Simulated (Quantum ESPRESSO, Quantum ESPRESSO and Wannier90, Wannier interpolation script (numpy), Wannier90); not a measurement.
# MnSe: cost and accuracy of the Hall conductivities

Cheaper and tighter settings are run for MnSe. Which results move, and what do they cost?

Main program and level: Quantum ESPRESSO and Wannier90; PBE, plane waves, spinors with spin–orbit coupling; Wannier interpolation.

The database entry behind the starting cell is an old determination (1938), so it need not match the best structure at ambient conditions.

### 1. The starting structure

Symmetry: F-43m, No. 216, cubic system. The conventional cell has a = 5.820 Å, b = 5.820 Å, c = 5.820 Å, α = 90.00°, β = 90.00°, γ = 90.00°. Nearest to Mn lie 4 Se at 2.52 Å. Nearest to Se lie 4 Mn at 2.52 Å. Farther neighbours and most contacts between anions are not listed.

The cell is taken from the Crystallography Open Database. 

### 2. Self-consistent run, Quantum ESPRESSO

Anomalous and spin Hall currents need spin–orbit coupling here, so the states are spinors from the start. The run fixes the density and the energy scale for the windows of the Wannier step. With the coupling on, the direction of the moments lowers the symmetry and decides which components may be finite.

Starting order: parallel moments, majority spin along (0.00, 1.00, 0.00).

File scf.in:

```
&control
  calculation = 'scf', prefix = 'w', outdir = './tmp', pseudo_dir = './pseudo'
/
&system
  ibrav = 0, nat = 2, ntyp = 2
  ecutwfc = 72
  occupations = 'smearing', smearing = 'fd', degauss = 0.003675
  nbnd = 41
  noncolin = .true., lspinorb = .true.
  starting_magnetization(1) = 0.450, angle1(1) = 90.0000, angle2(1) = 90.0000
/
&electrons
  conv_thr = 1e-09, mixing_beta = 0.4, mixing_mode = 'plain', electron_maxstep = 100
/
CELL_PARAMETERS angstrom
 0.00000000 2.91000000 2.91000000
 2.91000000 0.00000000 2.91000000
 2.91000000 2.91000000 0.00000000
ATOMIC_SPECIES
 Mn 1.0 Mn.upf
 Se 1.0 Se.upf
ATOMIC_POSITIONS crystal
 Mn 0.00000000 0.00000000 0.00000000
 Se 0.25000000 0.25000000 0.25000000
K_POINTS automatic
 5 5 5 0 0 0
```

Run with:

```console
OMP_NUM_THREADS=1 mpirun -n 4 pw.x -nk 4 -in scf.in > scf.out
```

What it wrote:

```text
[excerpt: banner, timings and solver notes left out]
Program PWSCF v.7.5 starts
     bravais-lattice index     =            0
     lattice parameter (alat)  =       7.7769  a.u.
     unit-cell volume          =     332.5872 (a.u.)^3
     number of atoms/cell      =            2
     number of atomic types    =            2
     number of electrons       =        31.00
     number of Kohn-Sham states=           41
[...]
Called by *egterg:
     Called by h_psi:
                                        0.00s GPU  (     293 calls)
     General routines
     Parallel routines
=------------------------------------------------------------------------------=
   JOB DONE.
=------------------------------------------------------------------------------=
=------------------------------------------------------------------------------=
   JOB DONE.
=------------------------------------------------------------------------------=
[key lines of the parts left out:]
total magnetization       =    -0.00     4.93    -0.00 Bohr mag/cell
!    total energy              =    -460.27459477 Ry
the Fermi energy is     8.6308 ev
convergence has been achieved in  10 iterations
```

It took 44 s on 4 MPI ranks of Intel Xeon at 2.70GHz, shared host; 2.9 min of CPU time.

Read from the output:

```
Fermi energy           : 8.631 eV
magnetization          : 0, 4.93, 0 μB
absolute magnetization : 4.93 μB
```

The run ends ferromagnetic, in the typed pattern.

### 3. States on the Wannier mesh

This interface needs every point of a uniform mesh, without symmetry, and many empty states for the outer window.

File nscf.in:

```
&control
  calculation = 'nscf', prefix = 'w', outdir = './tmp', pseudo_dir = './pseudo', verbosity = 'low'
/
&system
  ibrav = 0, nat = 2, ntyp = 2
  ecutwfc = 72
  occupations = 'smearing', smearing = 'fd', degauss = 0.003675
  nbnd = 50
  noncolin = .true., lspinorb = .true.
  starting_magnetization(1) = 0.450, angle1(1) = 90.0000, angle2(1) = 90.0000
  nosym = .true., noinv = .true.
/
&electrons
  conv_thr = 1e-09, mixing_beta = 0.4, mixing_mode = 'plain', electron_maxstep = 100, diago_full_acc = .true.
/
CELL_PARAMETERS angstrom
 0.00000000 2.91000000 2.91000000
 2.91000000 0.00000000 2.91000000
 2.91000000 2.91000000 0.00000000
ATOMIC_SPECIES
 Mn 1.0 Mn.upf
 Se 1.0 Se.upf
ATOMIC_POSITIONS crystal
 Mn 0.00000000 0.00000000 0.00000000
 Se 0.25000000 0.25000000 0.25000000
K_POINTS crystal
64
 0.0000000000 0.0000000000 0.0000000000 0.01562500
 0.0000000000 0.0000000000 0.2500000000 0.01562500
 0.0000000000 0.0000000000 0.5000000000 0.01562500
 ... (the rest of the uniform mesh)
```

Run with:

```console
OMP_NUM_THREADS=1 mpirun -n 4 pw.x -nk 4 -in nscf.in > nscf.out
```

What it wrote:

```text
[excerpt: banner, timings and solver notes left out]
[banner, memory and clock lines left out]
     bravais-lattice index     =            0
     lattice parameter (alat)  =       7.7769  a.u.
     unit-cell volume          =     332.5872 (a.u.)^3
     number of atoms/cell      =            2
     number of atomic types    =            2
     number of electrons       =        31.00
     number of Kohn-Sham states=           50
     kinetic-energy cutoff     =      72.0000  Ry
     charge density cutoff     =     288.0000  Ry
[...]
-37.6430 -37.2905  -5.0705  -4.8564   3.4194   3.9328   3.9690   4.4858
     5.1780   5.1958   5.6021   5.7134   6.6563   8.2769   8.3670   9.3918
     9.4088  10.2416  10.8933  11.1747  11.2003  11.8471  14.2913  14.5891
    14.6250  15.1002  15.6823  15.7120  18.0896  18.0984  18.3826  19.0215
    19.0310  19.2923
     the Fermi energy is     8.6374 ev
     (compare with:     8.6308 eV, computed in scf)
     XML data file, pseudopotentials, collected wavefunctions
                                        0.00s GPU  (     706 calls)
                                        0.00s GPU  (     706 calls)
```

It took 92 s on 4 MPI ranks.

### 4. Overlaps, projections and spin matrices

Overlaps between neighbouring points give spreads and the position operator; the spin matrices serve the spin current.

File pw2wan.in:

```
&inputpp
  outdir = './tmp', prefix = 'w', seedname = 'w'
  write_mmn = .true., write_amn = .true., write_spn = .true., spn_formatted = .true.
/
```

Run with:

```console
OMP_NUM_THREADS=1 mpirun -n 4 pw2wannier90.x -in pw2wan.in > pw2wannier90.out
```

What it wrote:

```text
[excerpt: banner, timings and solver notes left out]
[banner, memory and clock lines left out]
     Reading nscf_save data
     ./tmp/w.save/
     IMPORTANT: XC functional enforced from input :
     Exchange-correlation= PBE
                           (   1   4   3   4   0   0   0)
     Any further DFT definition will be discarded
     Please, verify this is what you really want
     Reading collected, re-writing distributed wavefunctions
      Spin CASE ( non-collinear )
  Wannier mode is: standalone
  -----------------
  *** Reading nnkp
  -----------------
[...]
0.000000    0.000000    0.000000  2  1  1    1.000000
[... cut ...]
  *** Compute  A projections
  Number of local k points =       64
  AMN calculated
  ---------------
  *** Compute  M
  ---------------
  Number of local k points =       64
  MMN calculated
  ------------------
  *** Compute  Spin
  ------------------
  Number of local k points =       64
  SPIN calculated
  *** Orbital terms are not computed
  *** SHC terms are not computed
  ----------------
  *** Write bands
  ----------------
  *** Plot info is not printed
  *** Parity info is not printed
  ------------
  *** Stop pp
  ------------
     Internal routines:
     Internal routines:
```

Elapsed: 18 s, on 4 MPI ranks.

### 5. Subspace and localisation

Wannier90 first disentangles the subspace, then fixes the gauge.

File w.win:

```
num_wann = 20
num_bands = 32
exclude_bands = 1-18
dis_win_max = 19.24
dis_froz_max = 10.63
dis_num_iter = 200
dis_conv_tol = 1e-7
dis_mix_ratio = 0.8
num_iter = 200
conv_tol = 1e-6
conv_window = 4
num_print_cycles = 50
guiding_centres = true
spinors = true
spn_formatted = true
write_u_matrices = true
begin projections
f=0.000000,0.000000,0.000000:s;d
f=0.250000,0.250000,0.250000:s;p
end projections
begin unit_cell_cart
ang
 0.00000000 2.91000000 2.91000000
 2.91000000 0.00000000 2.91000000
 2.91000000 2.91000000 0.00000000
end unit_cell_cart
begin atoms_frac
Mn 0.00000000 0.00000000 0.00000000
Se 0.25000000 0.25000000 0.25000000
end atoms_frac
mp_grid = 4 4 4
begin kpoints
 0.0000000000 0.0000000000 0.0000000000
 0.0000000000 0.0000000000 0.2500000000
 0.0000000000 0.0000000000 0.5000000000
 ... (the rest of the uniform mesh)
end kpoints
```

Run with:

```console
OMP_NUM_THREADS=1 mpirun -n 4 wannier90.x w > wannier90.out
```

What it wrote:

```text
[excerpt: banners, tables of k-points and intermediate centres left out]
                                    SYSTEM
                                    ------
                              Lattice Vectors (Ang)
                    a_1     0.000000   2.910000   2.910000
                    a_2     2.910000   0.000000   2.910000
                    a_3     2.910000   2.910000   0.000000
                   Unit Cell Volume:      49.28434  (Ang^3)
                        Reciprocal-Space Vectors (Ang^-1)
                    b_1    -1.079585   1.079585   1.079585
[...]
 All done: wannier90 exiting
```

This step gave:

- gauge-invariant spread: 22.01 Å²
- diagonal spread: 0.1164 Å²
- off-diagonal spread: 6.229 Å²
- total spread: 28.36 Å²

Interpolated by postw90 (geninterp) along a path through the zone, the model misses the run's bands near the Fermi energy by 19 meV r.m.s. (138 meV at most).

### 6. Sums over the zone

The Berry curvature peaks sharply where spin–orbit coupling splits states near the Fermi energy, so the sum is repeated on finer meshes, and a temperature smooths the occupation step.

A script takes Wannier90's subspace and gauge as they are, with no iterations of its own, and reads the exact spin matrices. Pairs of states closer than 0.02 eV are damped in the spin and orbital sums (the key broadening serves the optics alone). Meshes are rounded to multiples of the Wannier mesh, and the results are averaged over the point group, which imposes its zeros and equalities. Vectors are given as (σ_yz, σ_zx, σ_xy). The axis is that of the majority spin, which the programs print as a positive magnetization (up less down electrons); the magnetic moment of electrons points against their spin, so papers that count along it give the other sign.

File berry.in:

```
seed = w
model = wannier90
reduce_mesh = true
fermi_energy = 8.63079
temperature = 300
threads = 4
electrons = 13
moments = 0.000 4.239 0.000  0.000 0.094 -0.000
meshes = 28 28 28  64 64 64  92 92 92
outer_window = -5.56 19.24
frozen_window = -5.56 10.63
broadening = 0.05
plane = -0.0 -0.5 -0.5  0 1 0  0 0 1
plane_points = 61
node_window = 0.2
node_mesh = 14
```

Run with:

```console
python berry.py berry.in
```

What it wrote:

```text
Wannier interpolation of Berry-phase quantities

 bands 32, functions 20, k-points 64 (4 4 4), neighbours 8
 states in the outer window: 26 to 31; frozen: 16 to 18
 subspace: Omega_I = 22.0121 A^2 [...]; least singular value of the projections 3.51e-01; [...]; share on the trial orbitals 0.9784
 total spread 28.3577 A^2
   n      centre (A)                     spread (A^2)
   1    0.0003    0.0000    0.0000     3.0435
   2   -0.0003    0.0000    0.0000     3.0435
   3   -0.0001    0.0000    0.0000     0.7763
   4    0.0001    0.0000    0.0000     0.7763
   5    0.0005    0.0000    0.0000     0.8553
   6   -0.0005    0.0000    0.0000     0.8553
[...]
sums are averaged over 8 operations of the point group (4 with time reversal)
 Fermi level of the model for 13 electrons at 300 K: 8.6548 eV (+24 meV from the typed one)
 model ready after 10 s

 anomalous Hall conductivity at the Fermi level (S/cm)
   mesh            T = 0: yz          zx          xy    |  T: yz          zx          xy       seconds   points summed
   28   28   28          0.0       -11.6         0.0  |         0.0       -25.3         0.0       8.5     21952
   64   64   64          0.0       -12.7         0.0  |         0.0       -22.8         0.0      13.8     37696
   92   92   92          0.0       -12.0         0.0  |         0.0       -22.9         0.0      39.8    106368
 mesh 28 28 28: spin Hall z:xy x:yz y:zx       3.6      -0.2       6.8; orbital     -38.7      32.6      13.7; Nernst   0.000   0.343   0.000
 mesh 64 64 64: spin Hall z:xy x:yz y:zx       3.6      -0.1       5.6; orbital     -38.9      33.8      13.6; Nernst   0.000   0.326   0.000
 mesh 92 92 92: spin Hall z:xy x:yz y:zx       3.6      -0.1       5.7; orbital     -39.7      33.6      13.4; Nernst   0.000   0.327   0.000
 largest part removed by the averaging on the shifted mesh 28 28 28 (noise of model and mesh): ahc 2, shc 1, ohc 4

 at the Fermi level, T = 300 K: states below 13.000, density of states 0.897 /eV a cell
 anomalous Nernst conductivity yz zx xy (A/(m K)):     0.000     0.327     0.000
 plasma energies xx yy zz (eV):    1.069    1.087    1.069
 spin moment of the model (muB):    0.000    4.946    0.000
 orbital moment about the atoms (muB):   0.0000   0.0190   0.0000
 spin Hall conductivity ((hbar/e) S/cm); rows current, columns field
   x         0.0        0.0        0.0
             0.0        0.0       -0.1
             0.0       -3.6        0.0
   y         0.0        0.0       -5.7
             0.0        0.0        0.0
             5.7        0.0        0.0
   z         0.0        3.6        0.0
             0.1        0.0        0.0
             0.0        0.0        0.0
 orbital (atom-centred) Hall conductivity ((hbar/e) S/cm); rows current, columns field
   x         0.0        0.0        0.0
             0.0        0.0       33.6
             0.0       39.7        0.0
   y         0.0        0.0      -13.4
             0.0        0.0        0.0
            13.4        0.0        0.0
   z         0.0      -39.7        0.0
           -33.6        0.0        0.0
             0.0        0.0        0.0
 Berry curvature dipole D_ab:   0.0004   0.0000   0.0000   0.0000   0.0000   0.0000   0.0000   0.0000  -0.0004

[...]
curvature map on 61 x 61 points: largest |Omega| x y z (A^2)      167.7      137.3      140.1

 touching points of neighbouring bands within 0.2 eV: 1 found (0 s; the search isn't exhaustive)
    k (fractional)              lower band  E-EF (eV)  Chern number
   0.0217   0.0000   0.0217       11       0.101       -1

 done after 75 s
```

It took 75 s on 4 threads; peak memory 0.15 GiB.

Counting electrons on the dense mesh moves the Fermi energy by +24 meV from the typed one; the mesh and smearing of the self-consistent run and the miss of the model all enter. All sums of the script use the moved value.

The model follows the run's bands within 1.5 eV of the Fermi energy to 19 meV r.m.s. and 138 meV at worst, inside the 50 and 400 meV that were set as limits.

On the meshes from coarse to fine the Hall conductivity along the spin axis at 300 K reads -25, -23 and -23 S/cm. The value is small.

On the meshes from coarse to fine the spin Hall component y:zx at 300 K reads 7, 6 and 6 (hbar/e) S/cm. The value is small.

T = 300 K, mesh [92, 92, 92]. The anomalous Hall conductivity, zx by shift of the Fermi energy, zero at the neutral filling:

| shift of the Fermi energy (eV) | anomalous Hall conductivity, zx (S/cm) |
| --- | --- |
| -1.50 | -163 |
| -1.40 | -201 |
| -1.30 | -242 |
| -1.20 | -285 |
| -1.10 | -329 |
| -1.00 | -365 |
| -0.90 | -311 |
| -0.80 | -105 |
| -0.65 | 1.4 |
| -0.55 | 13.5 |
| -0.45 | 16.9 |
| -0.35 | 16.6 |
| -0.25 | 13.7 |
| -0.15 | 7.6 |
| -0.05 | -6.2 |
| 0.00 | -22.9 |
| 0.05 | -50.9 |
| 0.15 | -101 |
| 0.25 | -84 |
| 0.35 | -92.3 |
| 0.45 | -147 |
| 0.55 | -288 |
| 0.65 | -510 |
| 0.80 | -567 |
| 0.90 | -32.6 |
| 1.00 | 499 |
| 1.10 | 272 |
| 1.20 | 77.7 |
| 1.30 | 81.1 |
| 1.40 | 116 |
| 1.50 | 195 |

T = 300 K, mesh [92, 92, 92]. Spin Hall conductivity, y:zx against shift of the Fermi energy, zero at the neutral filling:

| shift of the Fermi energy (eV) | spin Hall conductivity, y:zx ((hbar/e) S/cm) |
| --- | --- |
| -1.50 | 78.7 |
| -1.40 | 97 |
| -1.30 | 119 |
| -1.20 | 141 |
| -1.10 | 164 |
| -1.00 | 182 |
| -0.90 | 155 |
| -0.80 | 54.9 |
| -0.65 | 2.1 |
| -0.55 | -4.3 |
| -0.45 | -6.2 |
| -0.35 | -6.3 |
| -0.25 | -5.1 |
| -0.15 | -2.3 |
| -0.05 | 3 |
| 0.00 | 5.7 |
| 0.05 | 8.8 |
| 0.15 | 12.6 |
| 0.25 | -18.4 |
| 0.35 | -45.5 |
| 0.45 | -73.5 |
| 0.55 | -141 |
| 0.65 | -239 |
| 0.80 | -210 |
| 0.90 | -11.5 |
| 1.00 | 212 |
| 1.10 | 114 |
| 1.20 | 38.2 |
| 1.30 | 31.4 |
| 1.40 | 50.8 |
| 1.50 | 91.9 |

### 7. The state with spin–orbit coupling, Quantum ESPRESSO

The chain is run anew with the cutoff, the self-consistent mesh and the top of the frozen window raised together, so their effects aren't told apart.

Starting order: parallel moments, majority spin along (0.00, 1.00, 0.00).

scf.in, as its differences from that of step 2:

```diff
@@ -5,3 +5,3 @@
   ibrav = 0, nat = 2, ntyp = 2
-  ecutwfc = 72
+  ecutwfc = 82
   occupations = 'smearing', smearing = 'fd', degauss = 0.003675
@@ -25,2 +25,2 @@
 K_POINTS automatic
- 5 5 5 0 0 0
+ 6 6 6 0 0 0
```

Run with:

```console
OMP_NUM_THREADS=1 mpirun -n 4 pw.x -nk 4 -in scf.in > scf.out
```

What it wrote:

```text
[excerpt: banner, timings and solver notes left out]
[banner, memory and clock lines left out]
     bravais-lattice index     =            0
     lattice parameter (alat)  =       7.7769  a.u.
     unit-cell volume          =     332.5872 (a.u.)^3
     number of atoms/cell      =            2
     number of atomic types    =            2
     number of electrons       =        31.00
[...]
xc contribution           =     -85.17081192 Ry
     ewald contribution        =    -235.51549340 Ry
     total magnetization       =     0.00     4.93    -0.00 Bohr mag/cell
     absolute magnetization    =     4.93 Bohr mag/cell
     convergence has been achieved in  10 iterations
     XML data file, charge density, pseudopotentials, collected wavefunctions
                                        0.00s GPU  (     534 calls)
                                        0.00s GPU  (     534 calls)
[key lines of the parts left out:]
!    total energy              =    -460.29398177 Ry
the Fermi energy is     8.6345 ev
```

Run time: 73 s. Hardware: 4 MPI ranks.

Numbers from this step:

| Quantity | Value |
| --- | --- |
| Fermi energy | 8.634 eV |
| magnetization | 0, 4.93, 0 μB |
| absolute magnetization | 4.93 μB |

The run ends ferromagnetic, in the typed pattern.

Against the run before, the free energy moves by -132 meV an atom.

### 8. Wannier90

Wannier90 is run for this member, with up to 200 localisation steps.

w.win, as its differences from that of step 5:

```diff
@@ -3,4 +3,4 @@
 exclude_bands = 1-18
-dis_win_max = 19.24
-dis_froz_max = 10.63
+dis_win_max = 19.23
+dis_froz_max = 11.56
 dis_num_iter = 200
```

Run with:

```console
OMP_NUM_THREADS=1 mpirun -n 4 wannier90.x w > wannier90.out
```

What it wrote:

```text
[excerpt: banners, tables of k-points and intermediate centres left out]
                                    SYSTEM
                                    ------
                              Lattice Vectors (Ang)
                    a_1     0.000000   2.910000   2.910000
                    a_2     2.910000   0.000000   2.910000
                    a_3     2.910000   2.910000   0.000000
                   Unit Cell Volume:      49.28434  (Ang^3)
                        Reciprocal-Space Vectors (Ang^-1)
                    b_1    -1.079585   1.079585   1.079585
[...]
 All done: wannier90 exiting
```

Wannier90's subspace iteration was stopped at its cap, which is common practice; the check of the interpolation is the first test of the model.

Read from the output:

| Property | Result |
| --- | --- |
| gauge-invariant spread | 22.04 Å² |
| diagonal spread | 0.1650 Å² |
| off-diagonal spread | 4.887 Å² |
| total spread | 27.09 Å² |

Interpolated by postw90 (geninterp) along a path through the zone, the model misses the run's bands near the Fermi energy by 24 meV r.m.s. (171 meV at most).

(Continued in part 2 of 2.)

[Logs and program files are shortened in this print: banners, set-up blocks, solver, clock and traceback lines can be left out without a mark of their own.]

[Logs are printed without paths, hosts, clocks, repeated set-up lines and the standing remarks that a program may print on its own settings, such as how far it seeks lower states.]

[Hosts, paths, dates, database ids (printed as entryN), source tags and the programs' standing remarks are cut or masked in the printed files.]

[Where a cell is said to come from a database of computed structures, the database is the Materials Project.]

[Lattice constants of own cells that a recipe calls measured were typed without a cited source.]
